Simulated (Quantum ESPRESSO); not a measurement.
**Tuning a hybrid functional on BN**

Aim: the gap of BN for a series of mixing parameters, and the slope.

Main program and level: Quantum ESPRESSO 7.5; DFT PBE, scalar-relativistic, plane waves, PseudoDojo norm-conserving pseudopotentials, table sr-pbe-0.4.1-standard, in the first sound run; inputs show where later runs differ.

### Step 1. Starting point

Symmetry: F-43m, No. 216, cubic system. Conventional cell: a = 3.626 Å, b = 3.626 Å, c = 3.626 Å, α = 90.00°, β = 90.00°, γ = 90.00°. Nearest to B lie 4 N at 1.57 Å. Nearest to N lie 4 B at 1.57 Å. Farther neighbours and most contacts between anions are not listed.

### Step 2. Ground state

The semilocal ground state, on a finer mesh, as the point of departure.

scf.in reads:

```
&control
   calculation = 'scf'
   prefix = 'x'
   outdir = './tmp'
   pseudo_dir = './pseudo'
   tprnfor = .true.
   tstress = .true.
/
&system
   ibrav = 0
   nat = 2
   ntyp = 2
   ecutwfc = 84.0
   occupations = 'fixed'
   nbnd = 6
/
&electrons
   conv_thr = 1.0d-12
   mixing_beta = 0.7
   electron_maxstep = 100
/
ATOMIC_SPECIES
 B      10.8100  B.upf
 N      14.0070  N.upf
CELL_PARAMETERS angstrom
     0.000000000    1.813001000    1.813001000
     1.813001000    0.000000000    1.813001000
     1.813001000    1.813001000    0.000000000
ATOMIC_POSITIONS crystal
 B      0.000000000   0.000000000   0.000000000
 N      0.250000000   0.250000000   0.250000000
K_POINTS automatic
 12 12 12 0 0 0
```

Started as:

```sh
$ OMP_NUM_THREADS=1 mpirun -n 4 pw.x -nk 4 -in scf.in > scf.out
```

What it wrote:

```text
Program PWSCF v.7.5

     This program is part of the open-source Quantum ESPRESSO suite
     for quantum simulation of materials; please cite
         "P. Giannozzi et al., J. Phys.:Condens. Matter 21 395502 (2009);
         "P. Giannozzi et al., J. Phys.:Condens. Matter 29 465901 (2017);
         "P. Giannozzi et al., J. Chem. Phys. 152 154105 (2020);
     in publications or presentations arising from this work. More details at

     Message from routine setup:
     using ibrav=0 with symmetry is DISCOURAGED, use correct ibrav instead

     G-vector sticks info
     --------------------
     sticks:   dense  smooth     PW     G-vecs:    dense   smooth      PW
     Sum         547     547    163                 8363     8363    1459

     Using Slab Decomposition

     bravais-lattice index     =            0
     lattice parameter (alat)  =       4.8452  a.u.
     unit-cell volume          =      80.4305 (a.u.)^3
     number of atoms/cell      =            2
     number of atomic types    =            2
     number of electrons       =         8.00
     number of Kohn-Sham states=            6
     kinetic-energy cutoff     =      84.0000  Ry
     charge density cutoff     =     336.0000  Ry
     scf convergence threshold =      1.0E-12
     mixing beta               =       0.7000
     number of iterations used =            8  plain     mixing
     Exchange-correlation= PBE
                           (   1   4   3   4   0   0   0)

     celldm(1)=   4.845202  celldm(2)=   0.000000  celldm(3)=   0.000000
     celldm(4)=   0.000000  celldm(5)=   0.000000  celldm(6)=   0.000000

     crystal axes: (cart. coord. in units of alat)
               a(1) = (   0.000000   0.707107   0.707107 )
               a(2) = (   0.707107   0.000000   0.707107 )
               a(3) = (   0.707107   0.707107   0.000000 )

     reciprocal axes: (cart. coord. in units 2 pi/alat)
               b(1) = ( -0.707107  0.707107  0.707107 )
               b(2) = (  0.707107 -0.707107  0.707107 )
               b(3) = (  0.707107  0.707107 -0.707107 )

     PseudoPot. # 1 for B  read from file:
     ./pseudo/B.upf
     Pseudo is Norm-conserving + core correction, Zval =  3.0
     Using radial grid of 1534 points,  4 beta functions with:
                l(1) =   0
                l(2) =   0
                l(3) =   1
                l(4) =   1

     PseudoPot. # 2 for N  read from file:
     ./pseudo/N.upf
     Pseudo is Norm-conserving + core correction, Zval =  5.0
     Using radial grid of 1058 points,  4 beta functions with:
                l(1) =   0
                l(2) =   0
                l(3) =   1
                l(4) =   1

     atomic species   valence    mass     pseudopotential
     B                 3.00    10.81000     B ( 1.00)
     N                 5.00    14.00700     N ( 1.00)

     24 Sym. Ops. (no inversion) found

   Cartesian axes

     site n.     atom                  positions (alat units)
         1        B      tau(   1) = (   0.0000000   0.0000000   0.0000000  )
         2        N      tau(   2) = (   0.3535534   0.3535534   0.3535534  )

     number of k points=    72
                       cart. coord. in units 2pi/alat
        k(    1) = (   0.0000000   0.0000000   0.0000000), wk =   0.0011574
        k(    2) = (   0.0589256   0.0589256  -0.0589256), wk =   0.0092593
        k(    3) = (   0.1178511   0.1178511  -0.1178511), wk =   0.0092593
        k(    4) = (   0.1767767   0.1767767  -0.1767767), wk =   0.0092593
        k(    5) = (   0.2357023   0.2357023  -0.2357023), wk =   0.0092593
        k(    6) = (   0.2946278   0.2946278  -0.2946278), wk =   0.0092593
        k(    7) = (  -0.3535534  -0.3535534   0.3535534), wk =   0.0046296
        k(    8) = (   0.1178511   0.0000000  -0.0000000), wk =   0.0069444
        k(    9) = (   0.1767767   0.0589256  -0.0589256), wk =   0.0277778
        k(   10) = (   0.2357023   0.1178511  -0.1178511), wk =   0.0277778
        k(   11) = (   0.2946278   0.1767767  -0.1767767), wk =   0.0277778
        k(   12) = (   0.3535534   0.2357023  -0.2357023), wk =   0.0277778
        k(   13) = (  -0.2946278  -0.4124790   0.4124790), wk =   0.0277778
        k(   14) = (  -0.2357023  -0.3535534   0.3535534), wk =   0.0277778
        k(   15) = (  -0.1767767  -0.2946278   0.2946278), wk =   0.0277778
        k(   16) = (  -0.1178511  -0.2357023   0.2357023), wk =   0.0277778
[...]
k(   65) = (  -0.2357023  -0.4714045   0.7071068), wk =   0.0277778
        k(   66) = (  -0.1767767  -0.4124790   0.6481812), wk =   0.0555556
        k(   67) = (  -0.1178511  -0.3535534   0.5892557), wk =   0.0277778
        k(   68) = (  -0.1178511  -0.4714045   0.7071068), wk =   0.0277778
        k(   69) = (  -0.0589256  -0.4124790   0.6481812), wk =   0.0555556
        k(   70) = (   0.0000000  -0.3535534   0.5892557), wk =   0.0277778
        k(   71) = (  -0.7071068   0.2357023   0.0000000), wk =   0.0138889
        k(   72) = (  -0.7071068   0.3535534   0.0000000), wk =   0.0069444

     Dense  grid:     8363 G-vectors     FFT dimensions: (  30,  30,  30)

     Initial potential from superposition of free atoms

     starting charge       7.9997, renormalised to       8.0000
     Starting wfcs are    8 randomized atomic wfcs

     per-process dynamical memory:    10.8 Mb

     Self-consistent Calculation

     iteration #  1     ecut=    84.00 Ry     beta= 0.70
     Davidson diagonalization with overlap
     ethr =  1.00E-02,  avg # of iterations =  3.3

     total energy              =     -26.74400951 Ry
     estimated scf accuracy    <       0.21077780 Ry

     iteration #  2     ecut=    84.00 Ry     beta= 0.70
     Davidson diagonalization with overlap
     ethr =  2.63E-03,  avg # of iterations =  2.0

     total energy              =     -26.79538910 Ry
     estimated scf accuracy    <       0.06266848 Ry

     iteration #  3     ecut=    84.00 Ry     beta= 0.70
     Davidson diagonalization with overlap
     ethr =  7.83E-04,  avg # of iterations =  1.2

     total energy              =     -26.80448272 Ry
     estimated scf accuracy    <       0.00140407 Ry

     iteration #  4     ecut=    84.00 Ry     beta= 0.70
     Davidson diagonalization with overlap
     ethr =  1.76E-05,  avg # of iterations =  6.0

     total energy              =     -26.80527539 Ry
     estimated scf accuracy    <       0.00135723 Ry

     iteration #  5     ecut=    84.00 Ry     beta= 0.70
     Davidson diagonalization with overlap
     ethr =  1.70E-05,  avg # of iterations =  2.0

     total energy              =     -26.80560618 Ry
     estimated scf accuracy    <       0.00001520 Ry

[...]
total energy              =     -26.80561293 Ry
     estimated scf accuracy    <          2.7E-10 Ry

     iteration # 11     ecut=    84.00 Ry     beta= 0.70
     Davidson diagonalization with overlap
     ethr =  3.35E-12,  avg # of iterations =  1.0

     total energy              =     -26.80561293 Ry
     estimated scf accuracy    <          7.1E-11 Ry

     iteration # 12     ecut=    84.00 Ry     beta= 0.70
     Davidson diagonalization with overlap
     ethr =  8.89E-13,  avg # of iterations =  2.1

     total energy              =     -26.80561293 Ry
     estimated scf accuracy    <          6.7E-12 Ry

     iteration # 13     ecut=    84.00 Ry     beta= 0.70
     Davidson diagonalization with overlap
     ethr =  1.00E-13,  avg # of iterations =  1.2

     End of self-consistent calculation

          k = 0.0000 0.0000 0.0000 (  1037 PWs)   bands (ev):

    -9.0968  11.0110  11.0110  11.0110  19.8434  19.8434

          k = 0.0589 0.0589-0.0589 (  1028 PWs)   bands (ev):

    -8.9291  10.1076  10.8321  10.8321  20.0367  20.1135

          k = 0.1179 0.1179-0.1179 (  1025 PWs)   bands (ev):

    -8.4321   8.0260  10.3964  10.3964  20.3264  20.7426

          k = 0.1768 0.1768-0.1768 (  1041 PWs)   bands (ev):

    -7.6294   5.5788   9.8923   9.8923  20.6148  21.3486

          k = 0.2357 0.2357-0.2357 (  1044 PWs)   bands (ev):

    -6.5841   3.2075   9.4616   9.4616  20.8696  21.6685

          k = 0.2946 0.2946-0.2946 (  1038 PWs)   bands (ev):

    -5.4864   1.2668   9.1807   9.1807  21.0408  21.7398

          k =-0.3536-0.3536 0.3536 (  1056 PWs)   bands (ev):

    -4.9178   0.4103   9.0839   9.0839  21.1003  21.7365

          k = 0.1179 0.0000-0.0000 (  1014 PWs)   bands (ev):

    -8.8733  10.4199  10.4700  10.4700  19.4961  20.5682

          k = 0.1768 0.0589-0.0589 (  1029 PWs)   bands (ev):

    -8.4862   8.7289   9.9210  10.3552  19.5356  21.1147

          k = 0.2357 0.1179-0.1179 (  1037 PWs)   bands (ev):

    -7.7849   6.4268   9.3839   9.9440  19.9926  21.5033

          k = 0.2946 0.1768-0.1768 (  1048 PWs)   bands (ev):

    -6.8155   4.0518   8.9863   9.4143  20.4577  21.7818

          k = 0.3536 0.2357-0.2357 (  1046 PWs)   bands (ev):

    -5.7086   1.9580   8.7898   8.9242  20.7804  21.8732

          k =-0.2946-0.4125 0.4125 (  1049 PWs)   bands (ev):

    -4.8778   0.6616   8.5684   8.8129  21.0355  21.8484

          k =-0.2357-0.3536 0.3536 (  1045 PWs)   bands (ev):

    -5.0764   0.9545   8.4015   9.0457  21.2929  21.7765

          k =-0.1768-0.2946 0.2946 (  1045 PWs)   bands (ev):

    -6.0777   2.6016   8.4519   9.4534  21.3570  21.7860

          k =-0.1179-0.2357 0.2357 (  1050 PWs)   bands (ev):

    -7.1638   4.8247   8.7272   9.9716  21.1027  21.3624

          k =-0.0589-0.1768 0.1768 (  1030 PWs)   bands (ev):

[...]
k =-0.0000-0.1179 0.1179 (  1025 PWs)   bands (ev):

[...]
k = 0.2357 0.0000-0.0000 (  1022 PWs)   bands (ev):

[...]
k = 0.2946 0.0589-0.0589 (  1035 PWs)   bands (ev):

[...]
k = 0.3536 0.1179-0.1179 (  1044 PWs)   bands (ev):

[...]
k = 0.4125 0.1768-0.1768 (  1044 PWs)   bands (ev):

[...]
k =-0.2357-0.4714 0.4714 (  1051 PWs)   bands (ev):

[...]
k =-0.1768-0.4125 0.4125 (  1055 PWs)   bands (ev):

[...]
k =-0.1179-0.3536 0.3536 (  1051 PWs)   bands (ev):

[...]
k =-0.0589-0.2946 0.2946 (  1048 PWs)   bands (ev):

[...]
k = 0.0000-0.2357 0.2357 (  1041 PWs)   bands (ev):

[...]
k = 0.3536 0.0000 0.0000 (  1022 PWs)   bands (ev):

[...]
k = 0.4125 0.0589-0.0589 (  1039 PWs)   bands (ev):

[...]
k = 0.4714 0.1179-0.1179 (  1048 PWs)   bands (ev):

[...]
k =-0.1768-0.5303 0.5303 (  1051 PWs)   bands (ev):

[...]
k =-0.1179-0.4714 0.4714 (  1052 PWs)   bands (ev):

[...]
k =-0.0589-0.4125 0.4125 (  1054 PWs)   bands (ev):

[...]
k = 0.0000-0.3536 0.3536 (  1049 PWs)   bands (ev):

[...]
k = 0.4714 0.0000-0.0000 (  1030 PWs)   bands (ev):

[...]
k = 0.5303 0.0589-0.0589 (  1043 PWs)   bands (ev):

[...]
k =-0.1179-0.5893 0.5893 (  1046 PWs)   bands (ev):

[...]
k =-0.0589-0.5303 0.5303 (  1044 PWs)   bands (ev):

[...]
k = 0.5893 0.0000-0.0000 (  1042 PWs)   bands (ev):

[...]
k = 0.0000-0.5893 0.5893 (  1037 PWs)   bands (ev):

[...]
k =-0.7071 0.0000 0.0000 (  1034 PWs)   bands (ev):

[...]
k = 0.2357 0.1179 0.0000 (  1024 PWs)   bands (ev):

[...]
k = 0.2946 0.1768-0.0589 (  1042 PWs)   bands (ev):

[...]
k = 0.3536 0.2357-0.1179 (  1045 PWs)   bands (ev):

[...]
k = 0.3536 0.1179 0.0000 (  1040 PWs)   bands (ev):

[...]
k = 0.4125 0.1768-0.0589 (  1046 PWs)   bands (ev):

[...]
k = 0.0000-0.2357 0.3536 (  1049 PWs)   bands (ev):

[...]
k = 0.4714 0.1179-0.0000 (  1044 PWs)   bands (ev):

[...]
k =-0.1179-0.5893 0.7071 (  1049 PWs)   bands (ev):

[...]
k =-0.0589-0.5303 0.6482 (  1047 PWs)   bands (ev):

[...]
k =-0.0000-0.4714 0.5893 (  1054 PWs)   bands (ev):

[...]
k =-0.7071 0.1179-0.0000 (  1054 PWs)   bands (ev):

[...]
k =-0.2357-0.4714 0.7071 (  1044 PWs)   bands (ev):

[...]
k =-0.1768-0.4125 0.6482 (  1049 PWs)   bands (ev):

[...]
k =-0.1179-0.3536 0.5893 (  1054 PWs)   bands (ev):

[...]
k =-0.1179-0.4714 0.7071 (  1049 PWs)   bands (ev):

    -3.8992   3.0332   5.0219   5.7912  19.0719  23.1102

          k =-0.0589-0.4125 0.6482 (  1052 PWs)   bands (ev):

    -3.4392   2.9663   4.1948   5.5484  19.9502  23.9979

          k = 0.0000-0.3536 0.5893 (  1050 PWs)   bands (ev):

    -3.5818   2.9658   4.0103   6.0231  20.5083  23.3972

          k =-0.7071 0.2357 0.0000 (  1050 PWs)   bands (ev):

    -3.3398   2.8818   4.8746   4.9241  18.8063  23.0441

          k =-0.7071 0.3536 0.0000 (  1048 PWs)   bands (ev):

    -3.2587   3.4715   4.1196   4.5737  20.6166  24.2456

     highest occupied, lowest unoccupied level (ev):    11.0110   15.5334

!    total energy              =     -26.80561293 Ry
     estimated scf accuracy    <          7.1E-13 Ry

     The total energy is the sum of the following terms:
     one-electron contribution =       4.58470450 Ry
     hartree contribution      =       3.60099899 Ry
     xc contribution           =      -8.73045362 Ry
     ewald contribution        =     -26.26086280 Ry

     convergence has been achieved in  13 iterations

     Forces acting on atoms (cartesian axes, Ry/au):

     atom    1 type  1   force =     0.00000000    0.00000000   -0.00000000
     atom    2 type  2   force =    -0.00000000    0.00000000   -0.00000000

     Total force =     0.000000     Total SCF correction =     0.000000

     Computing stress (Cartesian axis) and pressure

          total   stress  (Ry/bohr**3)                   (kbar)     P=       -7.98
  -0.00005422   0.00000000  -0.00000000           -7.98        0.00       -0.00
   0.00000000  -0.00005422   0.00000000            0.00       -7.98        0.00
  -0.00000000   0.00000000  -0.00005422           -0.00        0.00       -7.98

     Writing all to output data dir ./tmp/x.save/ :
     XML data file, charge density, pseudopotentials, collected wavefunctions

   JOB DONE.
```

The job ended after 3.6 s (4 MPI ranks of Arm Neoverse V1, shared host; peak memory 0.08 GiB).

Numbers from this step:

| Item | Value |
| --- | --- |
| free energy | -364.7089 eV |
| energy per atom | -182.3545 eV |
| volume per atom | 5.959 Å³ |
| pressure | -0.798 GPa |
| gap on the ground-state mesh | 4.522 eV |

At this level the gap is 4.52 eV on the k-mesh of the self-consistent run, which can miss the band edges.

(Continued in part 2 of 3.)

[Launcher and loader lines and one remark on files are left out of these logs.]

[Logs are printed without paths, hosts, clocks, repeated set-up lines and the standing remarks that a program may print on its own settings, such as how far it seeks lower states.]

[Hosts, paths, dates, database ids (printed as entryN), source tags and the programs' standing remarks are cut or masked in the printed files.]
